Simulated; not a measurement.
# GeSb2Te4 (R3m): the gap under strain at three levels

Aim: how the gap of GeSb2Te4 (R3m) follows strain, by a semilocal functional, a hybrid and G0W0.

Main program and level: unnamed code; a semilocal functional, HSE06 and G0W0, plane waves, PAW.

Report form: the programs' logs are mostly left out.

### 1. The starting structure

The structure is trigonal, space group R3m (No. 160). The conventional cell has a = 4.309 Å, b = 4.309 Å, c = 41.691 Å, α = 90.00°, β = 90.00°, γ = 120.00°. Ge has 6 Te at 2.86 to 3.32 Å nearest. Nearest to Sb lie 6 Te at 3.02 to 3.21 Å. Nearest to Sb lie 6 Te at 3.03 to 3.16 Å. Nearest to Te lie 3 Ge at 2.86 Å. Nearest to Te lie 3 Sb at 3.02 Å. Te has 6 Sb at 3.16 to 3.21 Å nearest. Farther neighbours and most contacts between anions are not listed.

The start is the Materials Project's (PBE, PBE+U or r2SCAN) relaxed structure. Spin-orbit coupling is left out unless a step names it.

### 2. Unstrained: relaxing the ions

Gaps follow bond lengths, so the structure is brought to rest first.

This step: DFT, PBE, plane waves, PAW; PAW set soft_1.

Contents of input.yaml:

```yaml
crystal:
  lattice:
    - [2.1547300807, 1.2440339921, 13.8970814052]
    - [-2.1547300807, 1.2440339921, 13.8970814052]
    - [0.0, -2.4880679842, 13.8970814052]
  atoms:
    - { symbol: Ge, position: [0.570457, 0.570457, 0.570457] }
    - { symbol: Sb, position: [0.426528, 0.426528, 0.426528] }
    - { symbol: Sb, position: [0.997988, 0.997988, 0.997988] }
    - { symbol: Te, position: [0.86977, 0.86977, 0.86977] }
    - { symbol: Te, position: [0.134165, 0.134165, 0.134165] }
    - { symbol: Te, position: [0.71137, 0.71137, 0.71137] }
    - { symbol: Te, position: [0.289721, 0.289721, 0.289721] }
kpoints:
  mp_grid: { grid: [6, 6, 6] }
hamiltonian:
  xc: pbe
  pseudopotentials: { kind: paw, paw: { folder: soft_1 } }
scf:
  occupations: { method: fermi_dirac, width: 0.02 }
relax:
  f_tol: 0.01
output:
  write_density: true
  write_potential: true
  elf: true
  volumetric_format: npy
```

The run is started by

```sh
$ dft run input.yaml --threads 3 --pin off --max-ram 92160MiB --backend cuda --events-out ev --progress --plain --runs-dir out --devices 1 --max-vram 13GiB
```

Elapsed: 17 s, on 1 × NVIDIA H100 80GB HBM3 (shared by 6 runs) with 3 threads of AMD EPYC 7R13 (Zen 3), shared host; peak memory 1.2 GiB.

Relaxation path:

```
step  energy less that of the first step (eV)  largest force component (eV/Å)
   1                                   0.0000                          0.0929
   2                                  -0.0007                          0.0936
   3                                  -0.0023                          0.0170
   4                                  -0.0024                          0.0088
```

Forces are held to the 6 operations that the run works with; a distortion that breaks them can't arise in this run.

The atoms that moved most (Å):

```csv
atom,dx,dy,dz,length
Te4,0.000,0.000,0.026,0.026
Sb3,0.000,0.000,-0.022,0.022
Te7,0.000,0.000,-0.020,0.020
Sb2,0.000,0.000,0.008,0.008
Ge1,0.000,0.000,0.008,0.008
```

### 3. Unstrained: PBE

Contents of input.yaml:

```yaml
crystal:
  lattice:
    - [2.1547300807, 1.2440339921, 13.8970814052]
    - [-2.1547300807, 1.2440339921, 13.8970814052]
    - [0.0, -2.4880679842, 13.8970814052]
  atoms:
    - { symbol: Ge, position: [0.5706578119, 0.5706578119, 0.5706578119] }
    - { symbol: Sb, position: [0.4267295245, 0.4267295245, 0.4267295245] }
    - { symbol: Sb, position: [0.9974625179, 0.9974625179, 0.9974625179] }
    - { symbol: Te, position: [0.8703990203, 0.8703990203, 0.8703990203] }
    - { symbol: Te, position: [0.134247346, 0.134247346, 0.134247346] }
    - { symbol: Te, position: [0.7112635211, 0.7112635211, 0.7112635211] }
    - { symbol: Te, position: [0.2892392584, 0.2892392584, 0.2892392584] }
kpoints:
  mp_grid: { grid: [6, 6, 6] }
  band_path:
    path:
      - [0.0, 0.0, 0.0]
      - [0.5, 0.5, 0.5]
      - [0.82799106, 0.17200894, 0.5]
      - [0.5, -0.17200894, 0.17200894]
      - [0.5, 0.0, 0.0]
      - [0.33600447, -0.33600447, 0.0]
      - [0.66399553, 0.0, 0.33600447]
      - [0.5, 0.0, 0.5]
      - [0.1, 0.0, 0.0]
      - [0.532799106, 0.467200894, 0.5]
      - [0.033600447, -0.033600447, 0.0]
    npoints: 1
hamiltonian:
  xc: pbe
  pseudopotentials: { kind: paw, paw: { folder: soft_1 } }
scf:
  occupations: { method: fermi_dirac, width: 0.02 }
  n_extra_bands: 6
output:
  eigenvalues: true
  forces: true
  stress: true
  write_density: true
  write_potential: true
  elf: true
  volumetric_format: npy
```

Wall time 9 s (1 × NVIDIA H100 80GB HBM3 (shared by 6 runs) with 3 threads); peak memory 1.1 GiB; 13 s of CPU time.

This step gave:

```
pressure             : 0.1358 GPa
gap                  : 0.2888 eV
valence top at       : k = (0.034, -0.034, 0.000)
conduction bottom at : k = (0.533, 0.467, 0.500)
least direct gap     : 0.3137 eV
```

The gap is indirect, with the least direct gap 0.02 eV higher.

### 4. Unstrained: G0W0

Now the one-shot GW correction: screening in the RPA, then the self-energy of the levels asked for. This step takes PAW set soft_1 files.

This step: G0W0 on PBE, plane waves, PAW; PAW set soft_1.

input.yaml, the sections that differ from step 3:

```yaml
kpoints:
  mp_grid: { grid: [4, 4, 4] }
scf:
  occupations: { method: fixed }
gw:
  n_empty_bands: 840
  ecut_chi: 140
  qp_bands: [v2, c2]
  qp_kpoints: band_edges
  screening: { model: contour_deformation }
# crystal, hamiltonian: as in step 3
# output: removed
```

It took 4.2 min on 1 × NVIDIA H100 80GB HBM3 (shared by 6 runs) with 3 threads; peak memory 3.7 GiB.

This step gave:

- bands summed: 894
- RPA ε∞ on this mesh (eigenvalues): 40.82, 40.82, 41.63
- plane waves in the screening matrix: 801
- q-points in the mesh: 64
- G0W0 gap on the mesh: 0.4503 eV
- k of the valence top: -0.5, -0.5, -0.5
- k of the conduction bottom: 0, -0.5, -0.5
- starting gap on the mesh: 0.3862 eV
- Z at the valence top: 0.7450
- Z at the conduction bottom: 0.7536
- least direct G0W0 gap on the computed points: 0.4753 eV

The gap on the mesh goes from 0.39 eV to 0.45 eV, a correction of +0.06 eV. Between the two edge states, bare exchange in place of the xc potential would open the gap by 2.04 eV, and correlation takes back 1.98 eV. The start differs from the 0.29 eV found before because this mesh misses an edge.

### 5. Unstrained: HSE06

The screened hybrid is the usual rung above semilocal functionals: a quarter of exact exchange, cut off beyond a few ångström.

This step: DFT, HSE06, plane waves, PAW; PAW set soft_1.

input.yaml: that of step 4 with these lines changed.

```diff
@@ -15,4 +15,18 @@
   mp_grid: { grid: [4, 4, 4] }
+  band_path:
+    path:
+      - [0.0, 0.0, 0.0]
+      - [0.5, 0.5, 0.5]
+      - [0.82799106, 0.17200894, 0.5]
+      - [0.5, -0.17200894, 0.17200894]
+      - [0.5, 0.0, 0.0]
+      - [0.33600447, -0.33600447, 0.0]
+      - [0.66399553, 0.0, 0.33600447]
+      - [0.5, 0.0, 0.5]
+      - [0.1, 0.0, 0.0]
+      - [0.532799106, 0.467200894, 0.5]
+      - [0.033600447, -0.033600447, 0.0]
+    npoints: 1
 hamiltonian:
-  xc: pbe
+  xc: hse06
   pseudopotentials: { kind: paw, paw: { folder: soft_1 } }
@@ -20,7 +34,8 @@
   occupations: { method: fixed }
-gw:
-  n_empty_bands: 840
-  ecut_chi: 140
-  qp_bands: [v2, c2]
-  qp_kpoints: band_edges
-  screening: { model: contour_deformation }
+  n_extra_bands: 6
+output:
+  eigenvalues: true
+  write_density: true
+  write_potential: true
+  elf: true
+  volumetric_format: npy
```

Elapsed: 75 s, on 1 × NVIDIA H100 80GB HBM3 (shared by 6 runs) with 3 threads; peak memory 2.3 GiB.

Numbers from this step:

```
gap                     : 0.4109 eV
valence top at          : T
conduction bottom at    : k = (0.533, 0.467, 0.500)
least direct gap        : 0.4783 eV
exact-exchange fraction : 0.25
```

The gap stands +0.12 eV against PBE, and the valence top moves to (0.500, 0.500, 0.500).

### 6. Hydrostatic -1.5 %: relaxing the ions

This step: DFT, PBE, plane waves, PAW; PAW set soft_1.

The cell differs from the one that the last finished run ended in (a 14.118 → 13.906 Å, b 14.118 → 13.906 Å, c 14.118 → 13.906 Å).

Contents of input.yaml:

```yaml
crystal:
  lattice:
    - [2.1224091295, 1.2253734822, 13.6886251841]
    - [-2.1224091295, 1.2253734822, 13.6886251841]
    - [0.0, -2.4507469645, 13.6886251841]
  atoms:
    - { symbol: Ge, position: [0.5706578119, 0.5706578119, 0.5706578119] }
    - { symbol: Sb, position: [0.4267295245, 0.4267295245, 0.4267295245] }
    - { symbol: Sb, position: [0.9974625179, 0.9974625179, 0.9974625179] }
    - { symbol: Te, position: [0.8703990203, 0.8703990203, 0.8703990203] }
    - { symbol: Te, position: [0.134247346, 0.134247346, 0.134247346] }
    - { symbol: Te, position: [0.7112635211, 0.7112635211, 0.7112635211] }
    - { symbol: Te, position: [0.2892392584, 0.2892392584, 0.2892392584] }
kpoints:
  mp_grid: { grid: [6, 6, 6] }
hamiltonian:
  xc: pbe
  pseudopotentials: { kind: paw, paw: { folder: soft_1 } }
scf:
  occupations: { method: fermi_dirac, width: 0.02 }
relax:
  f_tol: 0.01
```

Wall time 24 s (1 × NVIDIA H100 80GB HBM3 (shared by 6 runs) with 3 threads); peak memory 1 GiB.

Step by step:

```csv
step,energy less that of the first step (eV),largest force component (eV/Å)
1,0.0000,0.3199
2,-0.0065,0.2936
3,-0.0221,0.0900
4,-0.0227,0.0577
5,-0.0230,0.0101
6,-0.0230,0.0014
```

Forces are held to the 6 operations that the run works with; a distortion that breaks them can't arise in this run.

The atoms that moved most (Å):

```csv
atom,dx,dy,dz,length
Te5,0.000,0.000,0.087,0.087
Te7,0.000,0.000,-0.065,0.065
Te4,0.000,0.000,-0.049,0.049
Sb2,0.000,0.000,0.046,0.046
Sb3,0.000,0.000,-0.018,0.018
Ge1,0.000,0.000,-0.010,0.010
Te6,0.000,0.000,0.009,0.009
```

### 7. Hydrostatic -1.5 %: PBE

Contents of input.yaml:

```yaml
crystal:
  lattice:
    - [2.1224091295, 1.2253734822, 13.6886251841]
    - [-2.1224091295, 1.2253734822, 13.6886251841]
    - [0.0, -2.4507469645, 13.6886251841]
  atoms:
    - { symbol: Ge, position: [0.5704235734, 0.5704235734, 0.5704235734] }
    - { symbol: Sb, position: [0.4278504304, 0.4278504304, 0.4278504304] }
    - { symbol: Sb, position: [0.9970228088, 0.9970228088, 0.9970228088] }
    - { symbol: Te, position: [0.8692137876, 0.8692137876, 0.8692137876] }
    - { symbol: Te, position: [0.1363573469, 0.1363573469, 0.1363573469] }
    - { symbol: Te, position: [0.711478139, 0.711478139, 0.711478139] }
    - { symbol: Te, position: [0.287652914, 0.287652914, 0.287652914] }
kpoints:
  mp_grid: { grid: [6, 6, 6] }
  band_path:
    path:
      - [0.0, 0.0, 0.0]
      - [0.5, 0.5, 0.5]
      - [0.82799106, 0.17200894, 0.5]
      - [0.5, -0.17200894, 0.17200894]
      - [0.5, 0.0, 0.0]
      - [0.33600447, -0.33600447, 0.0]
      - [0.66399553, 0.0, 0.33600447]
      - [0.5, 0.0, 0.5]
      - [0.1, 0.0, 0.0]
      - [0.532799106, 0.467200894, 0.5]
      - [0.033600447, -0.033600447, 0.0]
    npoints: 1
hamiltonian:
  xc: pbe
  pseudopotentials: { kind: paw, paw: { folder: soft_1 } }
scf:
  occupations: { method: fermi_dirac, width: 0.02 }
  n_extra_bands: 6
output:
  eigenvalues: true
  forces: true
  stress: true
```

It took 6.7 s on 1 × NVIDIA H100 80GB HBM3 (shared by 6 runs) with 3 threads; peak memory 0.99 GiB.

Numbers from this step:

- pressure: 1.786 GPa
- gap: 0.2463 eV
- valence top at: T
- conduction bottom at: k = (0.533, 0.467, 0.500)
- least direct gap: 0.2763 eV

The gap is indirect, with the least direct gap 0.03 eV higher.

### 8. Hydrostatic -1.5 %: G0W0

This step: G0W0 on PBE, plane waves, PAW; PAW set soft_1.

input.yaml, the sections that differ from step 7:

```yaml
kpoints:
  mp_grid: { grid: [4, 4, 4] }
scf:
  occupations: { method: fixed }
gw:
  n_empty_bands: 840
  ecut_chi: 140
  qp_bands: [v2, c2]
  qp_kpoints: band_edges
  screening: { model: contour_deformation }
# crystal, hamiltonian: as in step 7
# output: removed
```

Run time: 3.4 min. Hardware: 1 × NVIDIA H100 80GB HBM3 (shared by 6 runs) with 3 threads; peak memory 3.6 GiB; 5.6 min of CPU time.

Numbers from this step:

```yaml
bands_summed: 894
rpa_eps_infinity_on_this_mesh_eigenvalues: 54.31, 70.40, 70.40
plane_waves_in_the_screening_matrix: 789
g0w0_gap_on_the_mesh: 0.2820 eV
k_of_the_valence_top: -0.5, -0.5, -0.5
k_of_the_conduction_bottom: -0.5, -0.5, -0.5
starting_gap_on_the_mesh: 0.2513 eV
least_direct_g0w0_gap_on_the_computed_points: 0.2820 eV
```

The gap on the mesh goes from 0.25 eV to 0.28 eV, a correction of +0.03 eV. Between the two edge states, bare exchange in place of the xc potential would open the gap by 2.01 eV, and correlation takes back 2.00 eV.

### 9. Hydrostatic -1.5 %: HSE06

This step: DFT, HSE06, plane waves, PAW; PAW set soft_1.

input.yaml: that of step 8 with these lines changed.

```diff
@@ -15,4 +15,18 @@
   mp_grid: { grid: [4, 4, 4] }
+  band_path:
+    path:
+      - [0.0, 0.0, 0.0]
+      - [0.5, 0.5, 0.5]
+      - [0.82799106, 0.17200894, 0.5]
+      - [0.5, -0.17200894, 0.17200894]
+      - [0.5, 0.0, 0.0]
+      - [0.33600447, -0.33600447, 0.0]
+      - [0.66399553, 0.0, 0.33600447]
+      - [0.5, 0.0, 0.5]
+      - [0.1, 0.0, 0.0]
+      - [0.532799106, 0.467200894, 0.5]
+      - [0.033600447, -0.033600447, 0.0]
+    npoints: 1
 hamiltonian:
-  xc: pbe
+  xc: hse06
   pseudopotentials: { kind: paw, paw: { folder: soft_1 } }
@@ -20,7 +34,4 @@
   occupations: { method: fixed }
-gw:
-  n_empty_bands: 840
-  ecut_chi: 140
-  qp_bands: [v2, c2]
-  qp_kpoints: band_edges
-  screening: { model: contour_deformation }
+  n_extra_bands: 6
+output:
+  eigenvalues: true
```

Run time: 58 s. Hardware: 1 × NVIDIA H100 80GB HBM3 (shared by 6 runs) with 3 threads; peak memory 2.2 GiB; 2.3 min of CPU time.

Numbers from this step:

```yaml
gap: 0.2895 eV
valence_top_at: T
conduction_bottom_at: k = (0.533, 0.467, 0.500)
least_direct_gap: 0.2957 eV
```

The gap stands +0.04 eV against PBE.

### 10. Hydrostatic -4.0 %: relaxing the ions

This step: DFT, PBE, plane waves, PAW; PAW set soft_1.

The cell differs from the one that the last finished run ended in (a 13.906 → 13.553 Å, b 13.906 → 13.553 Å, c 13.906 → 13.553 Å).

Contents of input.yaml:

```yaml
crystal:
  lattice:
    - [2.0685408775, 1.1942726324, 13.341198149]
    - [-2.0685408775, 1.1942726324, 13.341198149]
    - [0.0, -2.3885452649, 13.341198149]
  atoms:
    - { symbol: Ge, position: [0.5706578119, 0.5706578119, 0.5706578119] }
    - { symbol: Sb, position: [0.4267295245, 0.4267295245, 0.4267295245] }
    - { symbol: Sb, position: [0.9974625179, 0.9974625179, 0.9974625179] }
    - { symbol: Te, position: [0.8703990203, 0.8703990203, 0.8703990203] }
    - { symbol: Te, position: [0.134247346, 0.134247346, 0.134247346] }
    - { symbol: Te, position: [0.7112635211, 0.7112635211, 0.7112635211] }
    - { symbol: Te, position: [0.2892392584, 0.2892392584, 0.2892392584] }
kpoints:
  mp_grid: { grid: [6, 6, 6] }
hamiltonian:
  xc: pbe
  pseudopotentials: { kind: paw, paw: { folder: soft_1 } }
scf:
  occupations: { method: fermi_dirac, width: 0.02 }
relax:
  f_tol: 0.01
```

It took 9 s on 1 × NVIDIA H100 80GB HBM3 (shared by 6 runs) with 3 threads; peak memory 1 GiB.

Step by step:

```csv
step,energy less that of the first step (eV),largest force component (eV/Å)
1,0.0000,0.9487
2,-0.1233,0.7137
3,-0.1568,0.1017
4,-0.1580,0.0400
5,-0.1582,0.0065
```

Forces are held to the 6 operations that the run works with; a distortion that breaks them can't arise in this run.

The atoms that moved most (Å):

```csv
atom,dx,dy,dz,length
Te5,0.000,0.000,0.198,0.198
Te7,0.000,0.000,-0.157,0.157
Te4,0.000,0.000,-0.107,0.107
Sb2,0.000,0.000,0.097,0.097
Sb3,0.000,0.000,-0.039,0.039
Te6,0.000,0.000,0.019,0.019
Ge1,0.000,0.000,-0.012,0.012
```

### 11. Hydrostatic -4.0 %: PBE

Contents of input.yaml:

```yaml
crystal:
  lattice:
    - [2.0685408775, 1.1942726324, 13.341198149]
    - [-2.0685408775, 1.1942726324, 13.341198149]
    - [0.0, -2.3885452649, 13.341198149]
  atoms:
    - { symbol: Ge, position: [0.5703697673, 0.5703697673, 0.5703697673] }
    - { symbol: Sb, position: [0.4291526801, 0.4291526801, 0.4291526801] }
    - { symbol: Sb, position: [0.9964995014, 0.9964995014, 0.9964995014] }
    - { symbol: Te, position: [0.8677204594, 0.8677204594, 0.8677204594] }
    - { symbol: Te, position: [0.1392065639, 0.1392065639, 0.1392065639] }
    - { symbol: Te, position: [0.7117364825, 0.7117364825, 0.7117364825] }
    - { symbol: Te, position: [0.2853135453, 0.2853135453, 0.2853135453] }
kpoints:
  mp_grid: { grid: [6, 6, 6] }
  band_path:
    path:
      - [0.0, 0.0, 0.0]
      - [0.5, 0.5, 0.5]
      - [0.82799106, 0.17200894, 0.5]
      - [0.5, -0.17200894, 0.17200894]
      - [0.5, 0.0, 0.0]
      - [0.33600447, -0.33600447, 0.0]
      - [0.66399553, 0.0, 0.33600447]
      - [0.5, 0.0, 0.5]
      - [0.1, 0.0, 0.0]
      - [0.532799106, 0.467200894, 0.5]
      - [0.033600447, -0.033600447, 0.0]
    npoints: 1
hamiltonian:
  xc: pbe
  pseudopotentials: { kind: paw, paw: { folder: soft_1 } }
scf:
  occupations: { method: fermi_dirac, width: 0.02 }
  n_extra_bands: 6
output:
  eigenvalues: true
  forces: true
  stress: true
  write_density: true
  write_potential: true
  elf: true
  volumetric_format: npy
```

Run time: 7.1 s. Hardware: 1 × NVIDIA H100 80GB HBM3 (shared by 6 runs) with 3 threads; peak memory 1.1 GiB.

Numbers from this step:

```
pressure             : 5.744 GPa
gap                  : -0.04801 eV
valence top at       : T
conduction bottom at : L
least direct gap     : 0 eV
```

At this level the bands touch or overlap.

### 12. Uniaxial along z +4.0 %: relaxing the ions

The cell differs from the one that the last finished run ended in (a 13.553 → 14.666 Å, b 13.553 → 14.666 Å, c 13.553 → 14.666 Å, α 17.6 → 16.9°, β 17.6 → 16.9°, γ 17.6 → 16.9°).

Contents of input.yaml:

```yaml
crystal:
  lattice:
    - [2.1547300807, 1.2440339921, 14.4529646614]
    - [-2.1547300807, 1.2440339921, 14.4529646614]
    - [0.0, -2.4880679842, 14.4529646614]
  atoms:
    - { symbol: Ge, position: [0.5706578119, 0.5706578119, 0.5706578119] }
    - { symbol: Sb, position: [0.4267295245, 0.4267295245, 0.4267295245] }
    - { symbol: Sb, position: [0.9974625179, 0.9974625179, 0.9974625179] }
    - { symbol: Te, position: [0.8703990203, 0.8703990203, 0.8703990203] }
    - { symbol: Te, position: [0.134247346, 0.134247346, 0.134247346] }
    - { symbol: Te, position: [0.7112635211, 0.7112635211, 0.7112635211] }
    - { symbol: Te, position: [0.2892392584, 0.2892392584, 0.2892392584] }
kpoints:
  mp_grid: { grid: [6, 6, 6] }
hamiltonian:
  xc: pbe
  pseudopotentials: { kind: paw, paw: { folder: soft_1 } }
scf:
  occupations: { method: fermi_dirac, width: 0.02 }
relax:
  f_tol: 0.01
```

Run time: 24 s. Hardware: 1 × NVIDIA H100 80GB HBM3 (shared by 6 runs) with 3 threads; peak memory 1 GiB.

Relaxation path:

```csv
step,energy less that of the first step (eV),largest force component (eV/Å)
1,0.0000,0.4066
2,-0.0432,0.2501
3,-0.0515,0.0387
4,-0.0522,0.0190
5,-0.0523,0.0147
6,-0.0523,0.0050
```

The run keeps the 6 symmetry operations that it works with, so distortions that break them were not tested.

The atoms that moved most (Å):

```
atom     dx     dy      dz  length
 Te5  0.000  0.000  -0.181   0.181
 Te4  0.000  0.000   0.152   0.152
 Sb2  0.000  0.000  -0.119   0.119
 Ge1  0.000  0.000   0.095   0.095
 Te7  0.000  0.000   0.079   0.079
 Te6  0.000  0.000  -0.040   0.040
 Sb3  0.000  0.000   0.013   0.013
```

(Part 1 of 3 ends here.)

[Paths, hosts, dates, memory and timing lines, banners, echoed tables and standing remarks are left out of the program output.]

[Logs are printed without paths, hosts, clocks, repeated set-up lines and the standing remarks that a program may print on its own settings, such as how far it seeks lower states.]

[Runs of the session that timed out or met a known fault of the program may be left out.]

[Cells called generated may have been cut or substituted from an entry of the Crystallography Open Database or the Materials Project.]

[Hosts, paths, dates, database ids (printed as entryN), source tags and the programs' standing remarks are cut or masked in the printed files.]
